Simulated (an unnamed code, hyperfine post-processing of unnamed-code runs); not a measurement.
## Hyperfine shifts in NaGdO2 from spin-polarised DFT

Wanted: contact shifts and dipolar anisotropies of 23Na and 17O in paramagnetic NaGdO2 at 320 K.

Method: DFT, PBEsol+U, plane-wave PAW, default files (PAW set soft_2), collinear spin, scalar-relativistic, in the unnamed code.

## Step 1: Starting point

The structure is tetragonal, space group I4_1/amd (No. 141). Conventional cell: a = 4.661 Å, b = 4.661 Å, c = 10.519 Å, α = 90.00°, β = 90.00°, γ = 90.00°. Nearest to Gd lie 6 O at 2.32 to 2.35 Å. Nearest to Na lie 6 O at 2.35 to 2.94 Å. O has 3 Gd at 2.32 to 2.35 Å and 3 Na at 2.35 to 2.94 Å nearest. Farther neighbours and most contacts between anions are not listed.

Structure file:

```cif
data_structure
_symmetry_space_group_name_H-M 'P 1'
_symmetry_Int_Tables_number 1
_cell_length_a 6.2068
_cell_length_b 6.2068
_cell_length_c 6.2068
_cell_angle_alpha 135.895
_cell_angle_beta 135.895
_cell_angle_gamma 64.142
_cell_volume 114.25
loop_
_atom_site_label
_atom_site_type_symbol
_atom_site_fract_x
_atom_site_fract_y
_atom_site_fract_z
_atom_site_occupancy
Gd1 Gd 0.75000 0.25000 0.50000 1
Gd2 Gd 0.00000 0.00000 0.00000 1
Na3 Na 0.25000 0.75000 0.50000 1
Na4 Na 0.50000 0.50000 0.00000 1
O5 O 0.77937 0.77937 0.00000 1
O6 O 0.52937 0.02937 0.50000 1
O7 O 0.97063 0.47063 0.50000 1
O8 O 0.22063 0.22063 0.00000 1
```

The cell is an entry of the Crystallography Open Database; it need not be the form that is stable at ambient conditions. The atoms were relaxed beforehand at this level of theory at fixed cell, with all moments parallel.

## Step 2: All moments parallel

The hyperfine field is read from the state with all Gd moments parallel, which stands for the saturated paramagnet. A Hubbard U holds the open shell closer to the ion than the plain functional does, which changes how much spin reaches the ligands.

Contents of input.yaml:

```yaml
crystal:
  lattice:
    - [-2.33035, 2.33035, 5.25955]
    - [2.33035, -2.33035, 5.25955]
    - [2.33035, 2.33035, -5.25955]
  atoms:
    - { symbol: Gd, position: [0.75, 0.25, 0.5], spin: 7.0 }
    - { symbol: Gd, position: [0.0, 0.0, 0.0], spin: 7.0 }
    - { symbol: Na, position: [0.25, 0.75, 0.5] }
    - { symbol: Na, position: [0.5, 0.5, 0.0] }
    - { symbol: O, position: [0.779372676, 0.779372676, 0.0] }
    - { symbol: O, position: [0.529372676, 0.029372676, 0.5] }
    - { symbol: O, position: [0.970627324, 0.470627324, 0.5] }
    - { symbol: O, position: [0.220627324, 0.220627324, 0.0] }
magnetization:
  spin_polarized: true
kpoints:
  mp_grid: { grid: [7, 7, 7] }
scf:
  lower_state_search: "off"
  occupations: { method: fermi_dirac, width: 0.02 }
hamiltonian:
  xc: pbesol
  hubbard: [{ species: Gd, l: f, u_eff: 6 }]
output:
  efg:
    contact_densities: true
    quadrupole_moments_barn: { Gd: 1.27, Na: 0.104, O: -0.02558 }
  forces: false
  write_density: true
  write_potential: true
  elf: true
  volumetric_format: npy
```

Command:

```bash
dft run input.yaml --threads 4 --pin off --max-ram 8192MiB --backend cpu --events-out ev --progress --plain --runs-dir out
```

Numbers of over 12 decimals in the logs are rounded to 6 here.

What it wrote:

```text
[a pick of lines, long numbers rounded; other set-up, energy and force rows are left out]
Functional definition: PBEsol
Crystal: 8 atoms, lattice volume = 114.249 Å³
Basis set: ecut = 420 eV, 2209 PW (Γ)
Symmetry: 16 space group operations
Magnetic group: BNS 141.551 (UNI 1211), of the structure as read, at distance tolerance 4.9e-5 Å
k-points: 40 of 343
Functional: x = pbesol(κ = 0.804, μ = 0.123457), c = pbesol(β = 0.046)
SCF iter   1: F=—  HF=-23657.146184 eV  |F-HF|=—  |Δ(HF+E_count)|=         —  Δρ=2.08e-1 (↑2.08e-1 ↓2.06e-1)  dr2=7.06e0  dr2_m=4.28e1  M=14.000 μB ∫|m|=14.641 μB  β_m=1.00  ethr=3.10e-3  ⟨swp⟩=5.9  Hψ=16475  notcnv=0
preconditioner: auto → Resta (q_TF=auto, 2.560 Å⁻¹)  ε∞=4.4  [insulator: Δε(μ)=2.339 eV  Ē_g=15.774 eV  σ=0.020 eV  W_gap=1.00  n_scr=32 (ndim 8)  ℏωp=29.1 eV  f_vac=0.000  D(μ)=0.00/eV (n_scr^D=0)  ε∞_Penn≈4.4]
SCF iter   2: F=—  HF=-23649.082926 eV  |F-HF|=—  |Δ(HF+E_count)|=    8.06e0  Δρ=2.91e-2 (↑2.62e-2 ↓2.91e-2)  dr2=1.32e0  dr2_m=3.82e-1  M=14.000 μB ∫|m|=14.346 μB  β_m=1.00  ethr=3.10e-3  ⟨swp⟩=3.0  Hψ=9796  notcnv=0  defer=476
SCF iter   3: F=—  HF=-23655.402638 eV  |F-HF|=—  |Δ(HF+E_count)|=    6.32e0  Δρ=1.27e-2 (↑1.27e-2 ↓1.01e-2)  dr2=5.55e-1  dr2_m=7.82e-3  M=14.000 μB ∫|m|=14.249 μB  β_m=1.00  ethr=1.70e-3  ⟨swp⟩=2.6  Hψ=8170  notcnv=0  defer=474
SCF iter   4: F=—  HF=-23659.232706 eV  |F-HF|=—  |Δ(HF+E_count)|=    3.83e0  Δρ=4.17e-3 (↑4.17e-3 ↓3.38e-3)  dr2=5.23e-2  dr2_m=1.54e-3  M=14.000 μB ∫|m|=14.244 μB  β_m=1.00  ethr=7.12e-4  ⟨swp⟩=3.5  Hψ=10688  notcnv=0  defer=388
SCF iter   5: F=—  HF=-23660.947513 eV  |F-HF|=—  |Δ(HF+E_count)|=    1.71e0  Δρ=2.78e-3 (↑2.78e-3 ↓2.24e-3)  dr2=1.56e-2  dr2_m=9.56e-4  M=14.000 μB ∫|m|=14.242 μB  β_m=0.30  ethr=6.70e-5  ⟨swp⟩=3.0  Hψ=9632  notcnv=0  defer=348
SCF iter   6: F=—  HF=-23661.748758 eV  |F-HF|=—  |Δ(HF+E_count)|=   8.01e-1  Δρ=2.24e-3 (↑2.24e-3 ↓1.80e-3)  dr2=8.55e-3  dr2_m=1.62e-3  M=14.000 μB ∫|m|=14.238 μB  β_m=0.65  ethr=2.00e-5  ⟨swp⟩=2.6  Hψ=8819  notcnv=0  defer=348
SCF iter   7: F=—  HF=-23662.540218 eV  |F-HF|=—  |Δ(HF+E_count)|=   7.91e-1  Δρ=1.48e-3 (↑1.48e-3 ↓6.05e-4)  dr2=1.45e-3  dr2_m=9.95e-4  M=14.000 μB ∫|m|=14.231 μB  β_m=0.67  ethr=1.10e-5  ⟨swp⟩=3.6  Hψ=10014  notcnv=0  defer=349
SCF iter   8: F=—  HF=-23662.540369 eV  |F-HF|=—  |Δ(HF+E_count)|=   1.50e-4  Δρ=4.35e-4 (↑3.27e-4 ↓4.35e-4)  dr2=3.51e-4  dr2_m=7.66e-5  M=14.000 μB ∫|m|=14.232 μB  β_m=0.69  ethr=1.86e-6  ⟨swp⟩=2.6  Hψ=8779  notcnv=0  defer=345
SCF iter   9: F=—  HF=-23662.540510 eV  |F-HF|=—  |Δ(HF+E_count)|=   1.41e-4  Δρ=2.39e-4 (↑2.39e-4 ↓1.65e-4)  dr2=1.58e-4  dr2_m=1.88e-5  M=14.000 μB ∫|m|=14.232 μB  β_m=0.75  ethr=4.50e-7  ⟨swp⟩=2.4  Hψ=7437  notcnv=0  defer=340
SCF iter  10: F=—  HF=-23662.540574 eV  |F-HF|=—  |Δ(HF+E_count)|=   6.43e-5  Δρ=1.47e-4 (↑1.47e-4 ↓1.07e-4)  dr2=4.44e-5  dr2_m=4.07e-6  M=14.000 μB ∫|m|=14.233 μB  β_m=0.67  ethr=2.02e-7  ⟨swp⟩=2.0  Hψ=5967  notcnv=0  defer=340
SCF iter  11: F=—  HF=-23662.540687 eV  |F-HF|=—  |Δ(HF+E_count)|=   1.13e-4  Δρ=2.97e-5 (↑2.94e-5 ↓2.97e-5)  dr2=7.73e-6  dr2_m=1.28e-8  M=14.000 μB ∫|m|=14.233 μB  β_m=0.84  ethr=5.70e-8  ⟨swp⟩=2.0  Hψ=6630  notcnv=0  defer=340
SCF iter  12: F=—  HF=-23662.540692 eV  |F-HF|=—  |Δ(HF+E_count)|=   4.26e-6  Δρ=6.87e-6 (↑6.80e-6 ↓6.87e-6)  dr2=2.96e-7  dr2_m=1.95e-10  M=14.000 μB ∫|m|=14.233 μB  β_m=0.80  ethr=9.90e-9  ⟨swp⟩=2.1  Hψ=5485  notcnv=0  defer=340
SCF iter  13: F=-23662.540692 eV  HF=-23662.540692 eV  |F-HF|=3.97e-9  |Δ(HF+E_count)|=   6.08e-8  Δρ=1.64e-6 (↑1.38e-6 ↓1.64e-6)  dr2=1.65e-8  dr2_m=3.63e-10  M=14.000 μB ∫|m|=14.233 μB  ethr=1.28e-10  ⟨swp⟩=10.4  Hψ=16218  notcnv=0
SCF 1 converged in 13 iterations: F = -23662.540692 eV  dr2 = 1.65e-8
SCF converged after 13 iterations
Magnetization: 14.0000 μB (46.0000 up, 32.0000 down)
Absolute magnetization: 14.2331 μB (∫|ρ↑−ρ↓|, with the PAW one-centre terms)
Per-site moments (μB) at R_I (Å): [(6.857224, 0.957330), (6.857224, 0.957330), (0.000583481, 0.969682), (0.000583481, 0.969682), (-0.026531, 0.957330), (-0.026531, 0.957330), (-0.026531, 0.957330), (-0.026531, 0.957330)]
Free energy (F): -23662.540692 eV
Fermi energy:    10.162867 eV
--- PAW observables at the nuclei: V_zz in 10²¹ V/m², potentials from the cell's mean, atoms counted from 1 ---
  atom   1  Gd V_zz =    -6.537388   η = 0.0000   by run symmetry: allowed   C_q = -200.7531 MHz
            electrostatic potential = -11774.546899 V   contact ρ = 3977472.573152 e/Å³   contact ρ_s (e/Å³): all electrons +5.614512, valence +77.084351
  atom   2  Gd V_zz =    -6.537388   η = 0.0000   by run symmetry: allowed   C_q = -200.7531 MHz
            electrostatic potential = -11774.546899 V   contact ρ = 3977472.573152 e/Å³   contact ρ_s (e/Å³): all electrons +5.614512, valence +77.084351
  atom   3  Na V_zz =    +2.040937   η = 0.0000   by run symmetry: allowed   C_q = +5.1324 MHz
            electrostatic potential = -982.797119 V   contact ρ = 5876.612234 e/Å³   contact ρ_s (e/Å³): all electrons -0.003420, valence -0.002736
  atom   4  Na V_zz =    +2.040937   η = 0.0000   by run symmetry: allowed   C_q = +5.1324 MHz
            electrostatic potential = -982.797119 V   contact ρ = 5876.612234 e/Å³   contact ρ_s (e/Å³): all electrons -0.003420, valence -0.002736
  atom   5  O  V_zz =    +0.711786   η = 0.4078   by run symmetry: allowed   C_q = -0.4403 MHz
            electrostatic potential = -625.261771 V   contact ρ = 2143.523290 e/Å³   contact ρ_s (e/Å³): all electrons -0.156165, valence -0.204281
  atom   6  O  V_zz =    +0.711786   η = 0.4078   by run symmetry: allowed   C_q = -0.4403 MHz
            electrostatic potential = -625.261771 V   contact ρ = 2143.523290 e/Å³   contact ρ_s (e/Å³): all electrons -0.156165, valence -0.204281
  atom   7  O  V_zz =    +0.711786   η = 0.4078   by run symmetry: allowed   C_q = -0.4403 MHz
            electrostatic potential = -625.261771 V   contact ρ = 2143.523290 e/Å³   contact ρ_s (e/Å³): all electrons -0.156165, valence -0.204281
  atom   8  O  V_zz =    +0.711786   η = 0.4078   by run symmetry: allowed   C_q = -0.4403 MHz
            electrostatic potential = -625.261771 V   contact ρ = 2143.523290 e/Å³   contact ρ_s (e/Å³): all electrons -0.156165, valence -0.204281
--- Band table (eV; the first three rows and the last of 80) ---
  k-point 0 ↑: bands = ["-40.7521", "-40.7487", "-34.0476", "-33.9766", "-12.9343", "-12.8855", "-12.8550", "-12.8550", "-12.8499", "-12.8499", "-12.1357", "-11.6184", "-11.6184", "-11.4524", "-11.4524", "-11.4021", "-7.4428", "-7.2562", "-6.8583", "-6.5932", "3.2341", "3.2341", "3.2796", "3.2796", "3.3085", "3.3160", "3.3435", "3.3759", "3.3759", "3.3862", "3.4155", "3.4155", "3.4246", "3.4324", "6.3110", "6.8015", "6.8015", "6.8613", "7.0335", "7.0492", "7.0492", "7.8786", "7.8786", "8.2389", "8.3833", "8.3833", "11.8861", "12.0821", "13.9050", "13.9050", "14.1503", "14.4698", "14.4698", "15.8013", "16.6611", "16.6913"]
  k-point 1 ↑: bands = ["-40.7519", "-40.7489", "-34.0436", "-33.9796", "-12.9285", "-12.8972", "-12.8694", "-12.8578", "-12.8535", "-12.8464", "-12.1535", "-11.7671", "-11.6866", "-11.5508", "-11.4421", "-11.3224", "-7.2479", "-7.0929", "-6.7163", "-6.4767", "3.2326", "3.2536", "3.2836", "3.2856", "3.3139", "3.3329", "3.3437", "3.3756", "3.4006", "3.4038", "3.4116", "3.4183", "3.4202", "3.4295", "6.1328", "6.2639", "6.6410", "6.7795", "6.8820", "7.1829", "7.1940", "7.4865", "7.7694", "7.8745", "7.9974", "8.2745", "12.4901", "12.6280", "13.7781", "13.9503", "14.3680", "14.3754", "14.6039", "16.2617", "16.8899", "17.1380"]
  k-point 2 ↑: bands = ["-40.7514", "-40.7493", "-34.0326", "-33.9882", "-12.9305", "-12.9274", "-12.9046", "-12.8736", "-12.8655", "-12.8631", "-12.1796", "-11.9718", "-11.7928", "-11.7180", "-11.4068", "-11.2736", "-6.8301", "-6.7395", "-6.3908", "-6.2232", "3.2420", "3.2976", "3.3020", "3.3087", "3.3333", "3.3524", "3.3720", "3.3911", "3.3986", "3.4102", "3.4191", "3.4251", "3.4255", "3.4487", "5.6314", "5.7061", "6.2157", "6.5549", "6.5742", "6.7709", "6.8791", "6.9709", "7.1518", "7.7448", "7.7690", "8.1190", "13.7152", "13.7264", "13.8734", "14.2561", "14.3098", "14.7041", "15.2295", "16.1528", "17.3304", "17.6889"]
  k-point 39 ↓: bands = ["-40.7500", "-40.7498", "-30.9703", "-30.9656", "-12.9043", "-12.9019", "-12.8614", "-12.8575", "-12.8389", "-12.8331", "-10.0925", "-10.0524", "-9.5837", "-9.5567", "-9.2432", "-9.2218", "-7.1577", "-7.0596", "-6.3919", "-6.3213", "6.1350", "6.3366", "6.9041", "6.9580", "7.0162", "7.2599", "7.3773", "7.3926", "7.5773", "7.7671", "7.8025", "8.0863", "13.1153", "13.1413", "13.7176", "13.7683", "14.0669", "14.0950", "14.5410", "14.5494", "14.5848", "14.5897", "14.6713", "14.7136", "14.7272", "14.7726", "14.7766", "14.8034", "14.8459", "14.8569", "14.8580", "14.8724", "16.9243", "16.9640", "16.9773", "17.5944"]
Occupation matrices written to <dir>
```

Run time: 14 s. Hardware: 4 threads of Arm Neoverse V1, shared host; peak memory 0.88 GiB; 48 s of CPU time.

The cell holds 14.00 μB on 2 Gd, so S = 3.50. The contact field is B = (2μ₀/3) μB ρ_s, 7.769 T for 1 e/Å³, and A_iso = γB/(2πS) sums over all ions. The valence part leaves out the polarisation of the shells that the files keep in the core (H has none; for Li and Na most or all inner electrons count as valence):

```tsv
site	atom	atoms in cell	links to Gd	field (T)	valence part (T)	A_iso (MHz)
Na	3	2	10 Gd through links of 82 to 89° (12), 98° (4) and 180° (2)	-0.0266	-0.0213	-0.0855
O	5	4	bonded to 3 Gd at 2.32 to 2.35 Å	-1.21	-1.59	2.00
```

Spin density in the ac plane of the conventional cell at fractional y = 0.000, with atoms of Gd and Na and O within 0.2 Å of it.

Ten even steps from '0' (0 e/Å³) to '9' (12 e/Å³), each cell a mean:
```
73000000000015
00000000000000
00000000000000
00000000000000
00000012100000
00000179400000
00000157300000
00000000000000
00000000000000
00000000000000
00000000000000
00000000000000
00000000000000
00000000000000
00000000000000
00000000000000
00000000000000
00000000000000
00000000000000
00000000000000
00000000000000
00000000000000
21000000000001
94000000000017
```
Columns run along a (4.7 Å), rows up along c (10.5 Å), edges of the conventional cell, whose origin can differ from the input's. Atoms in or near the plane, at fractional coordinates: Gd at (0.50, 0.75), Gd at (0.00, 0.00), Na at (0.50, 0.25), Na at (0.00, 0.50), O at (0.00, 0.78), O at (0.50, 0.53), O at (0.50, 0.97), O at (0.00, 0.22).

## Step 3: Spin flips

Above the ordering point the moments are not free: their couplings set the Weiss constant, which scales every shift. Reversing one ion measures these couplings, and shows at once how much of each shift that ion sends.

Edit input.yaml of step 2 so:

```diff
@@ -6,4 +6,4 @@
   atoms:
-    - { symbol: Gd, position: [0.75, 0.25, 0.5], spin: 7.0 }
-    - { symbol: Gd, position: [0.0, 0.0, 0.0], spin: 7.0 }
+    - { symbol: Gd, position: [0.75, 0.25, 0.5], spin: -6.9 }
+    - { symbol: Gd, position: [0.0, 0.0, 0.0], spin: 6.9 }
     - { symbol: Na, position: [0.25, 0.75, 0.5] }
@@ -29,5 +29 @@
   forces: false
-  write_density: true
-  write_potential: true
-  elf: true
-  volumetric_format: npy
```

What it wrote:

```text
[a pick of lines, long numbers rounded; other set-up, energy and force rows are left out]
[...]
atom   1  Gd V_zz =    -6.553799   η = 0.0000   by run symmetry: allowed   C_q = -201.2571 MHz
[...]
atom   2  Gd V_zz =    -6.554414   η = 0.0000   by run symmetry: allowed   C_q = -201.2760 MHz
[...]
atom   3  Na V_zz =    +2.040890   η = 0.0000   by run symmetry: allowed   C_q = +5.1322 MHz
[...]
atom   4  Na V_zz =    +2.040302   η = 0.0000   by run symmetry: allowed   C_q = +5.1308 MHz
[...]
atom   5  O  V_zz =    +0.705097   η = 0.4048   by run symmetry: allowed   C_q = -0.4361 MHz
[...]
atom   6  O  V_zz =    +0.705230   η = 0.4042   by run symmetry: allowed   C_q = -0.4362 MHz
[...]
atom   7  O  V_zz =    +0.705230   η = 0.4042   by run symmetry: allowed   C_q = -0.4362 MHz
[...]
atom   8  O  V_zz =    +0.705097   η = 0.4048   by run symmetry: allowed   C_q = -0.4361 MHz
[...]
Occupation matrices written to <dir>
```

Elapsed: 20 s, on 4 threads; peak memory 0.82 GiB; 77 s of CPU time.

The parallel state has -23662.5407 eV at zero smearing. Each flip reverses one ion with all its periodic images. It gives an energy and, by half the change of the contact field, the share of that set of ions in each shift at 320 K (ppm; atoms of one site can get unlike shares):

```tsv
atom reversed	energy (eV)	change (meV)	Na	O
Gd1	-23662.5451	-4.4	-116 / -51	-5360 / -2280
```

In mean-field theory Θ = ΔE (S + 1) / (6 S k_B): Θ = -11 K. Couplings between an ion and its own images are missing, but in this cell they lie beyond the nearest magnetic neighbours. Θ = 0 is used for the shifts.

## Step 4: Cost against result

Spin transfer to the ligands hangs on how far the functional delocalises the open shell, so other levels show how much the fields depend on it.

Contact fields (T) with all moments parallel; times on 4 threads of Arm Neoverse V1, shared host. B3LYP ran on a 5×5×5 mesh, against 7×7×7 for the first row. Each level takes the cutoff that its files ask for.

```tsv
level	moment (μB)	time	Na	O
PBEsol +U Gd 6 eV	14.00	14 s	-0.0266	-1.21
PBEsol, all-electron datasets	14.00	43 s	-0.0693	-0.702
r2SCAN +U Gd 1 eV	14.00	45 s	-0.0121	-1.56
B3LYP	14.00	81 s	-0.0692	-0.839
```

## Step 5: Shifts at temperature

The shift is δ = B · g μB (S + 1) / (3 k_B (T − Θ)) with g = 2; at 320 K and Θ = 0 K one tesla gives 6297 ppm. The anisotropy is a sum over point dipoles on the Gd ions, scaled alike; on atoms bound to Gd, spin in their own p shell adds an anisotropy that this leaves out.

```tsv
site	nucleus	δ_iso (ppm)	with the calculated Θ	reduced anisotropy (ppm)	asymmetry
Na	23Na	-167	-162	-1540	0.00
O	17O	-7640	-7390	-8850	0.85
```

The reduced anisotropy is δ_zz − δ_iso, with zz the principal value farthest from δ_iso. The flips give a small Θ, as is common among 4f⁷ ions.

23Na MAS at 11.7 T (131.8 MHz), 62.5 kHz, 320 K; contact and dipolar shift alone, no orbital or quadrupolar part; lines under 1.5 % of the strongest are left out. Lines of the NMR spectrum (strongest = 100):

```tsv
position (ppm)	label	intensity
-2063.5	Na -4	3.4
-1589.4	Na -3	11
-1115.4	Na -2	39
-641.4	Na -1	30
-167.3	Na centre	67
306.7	Na +1	100
780.8	Na +2	23
1254.8	Na +3	2.9
```

17O MAS at 11.7 T (67.6 MHz), 62.5 kHz, 320 K; contact and dipolar shift alone, no orbital or quadrupolar part; lines under 1.5 % of the strongest are left out. Lines of the NMR spectrum (strongest = 100):

```tsv
position (ppm)	label	intensity
-17816.9	O -11	3.2
-16891.8	O -10	8.6
-15966.7	O -9	20
-15041.5	O -8	37
-14116.4	O -7	53
-13191.3	O -6	56
-12266.2	O -5	42
-11341.1	O -4	50
-10415.9	O -3	53
-9490.8	O -2	61
-8565.7	O -1	76
-7640.6	O centre	90
-6715.4	O +1	100
-5790.3	O +2	84
-4865.2	O +3	64
-3940.1	O +4	46
-3014.9	O +5	61
-2089.8	O +6	63
-1164.7	O +7	50
-239.6	O +8	28
685.5	O +9	13
1610.7	O +10	4.7
```

## Step 6: A run that failed

One trial run was spoilt on purpose (spin-orbit coupling on scalar files).

Edit input.yaml of step 3 so:

```diff
@@ -6,4 +6,4 @@
   atoms:
-    - { symbol: Gd, position: [0.75, 0.25, 0.5], spin: -6.9 }
-    - { symbol: Gd, position: [0.0, 0.0, 0.0], spin: 6.9 }
+    - { symbol: Gd, position: [0.75, 0.25, 0.5], spin: 7.0 }
+    - { symbol: Gd, position: [0.0, 0.0, 0.0], spin: 7.0 }
     - { symbol: Na, position: [0.25, 0.75, 0.5] }
@@ -16,2 +16,3 @@
   spin_polarized: true
+  spin_orbit: true
 kpoints:
@@ -21,2 +22,3 @@
   occupations: { method: fermi_dirac, width: 0.02 }
+  max_iter: 60
 hamiltonian:
@@ -24,2 +26,3 @@
   hubbard: [{ species: Gd, l: f, u_eff: 6 }]
+  pseudopotentials: { kind: nc }
 output:
@@ -28,2 +31,2 @@
     quadrupole_moments_barn: { Gd: 1.27, Na: 0.104, O: -0.02558 }
-  forces: false
+  forces: true
```

What it wrote:

```text
Error: 3 input errors — fix all and re-run
  1. inconsistent input (magnetization.spin_orbit, magnetization.noncollinear): true requires noncollinear: true — spin–orbit coupling acts on 2-spinor wavefunctions; set both flags
  2. inconsistent input (magnetization.spin_orbit, hamiltonian.pseudopotentials.kind): true requires a fully-relativistic hamiltonian.pseudopotentials.kind (nc_fr or paw_fr), or kind: all_electron without datasets and paw, which then solves Dirac's equation on LAPW. paw_fr resolves this project's PAW files (source: dft) by j as it reads them
```

Elapsed: 0.02 s, on 4 threads; peak memory 0.032 GiB.

The program refused it. It gives no fields.

## Step 7: Results

- spin of Gd: 3.50
- Weiss constant, mean field (rough, not used): -11 K
- 23Na contact shift at 320 K, Θ = 0 K: -167 ppm
- 17O contact shift at 320 K, Θ = 0 K: -7640 ppm

**Reading.** At 320 K the Gd moments shift 23Na on Na by -167 ppm and 17O on O by -7640 ppm, scaled with a pure Curie law. No measured Weiss constant is at hand, and the one from single flips is too rough to scale with, so the shifts are given for a pure Curie law; each 30 K of Θ would move them by about 9 %. The calculated Θ of -11 K would multiply them by 0.97. Over the levels shown that keep the moment, the field at Na runs from -0.0693 T (PBEsol, ae) to -0.0121 T (r2SCAN +U Gd 1 eV). 1 further run of this session (trial settings, or flips that did not finish) is not shown. The shift of Na is negative: the spin density at the nucleus is opposite to the Gd moments, the mark of spin polarisation outweighing delocalisation. All this holds only well above the ordering temperature and the strongest exchange, neither of which is computed. The orbital (chemical) shift and the pseudocontact shift from g anisotropy are not included. The contact density that the log prints at Gd itself is not to be used: it has the opposite sign to measured fields of 4f⁷ ions. Fields at its neighbours can be tens of per cent off. For anions bound to the magnetic ion the point-dipole anisotropy lacks the spin in their own p orbitals, and their lines are broad and relax fast. On O total and valence fields differ by over a quarter of the total (by up to 0.31 times the total); that core part hangs on the functional and on the program's treatment of the cores, and where it exceeds the total neither size nor sign of the shift is settled. The dipole sum is for a spherical crystallite; bulk susceptibility, which broadens real lines, and quadrupolar couplings are left out.

[Logs are printed without paths, hosts, clocks, repeated set-up lines and the standing remarks that a program may print on its own settings, such as how far it seeks lower states.]

[Hosts, paths, dates, database ids (printed as entryN), source tags and the programs' standing remarks are cut or masked in the printed files.]
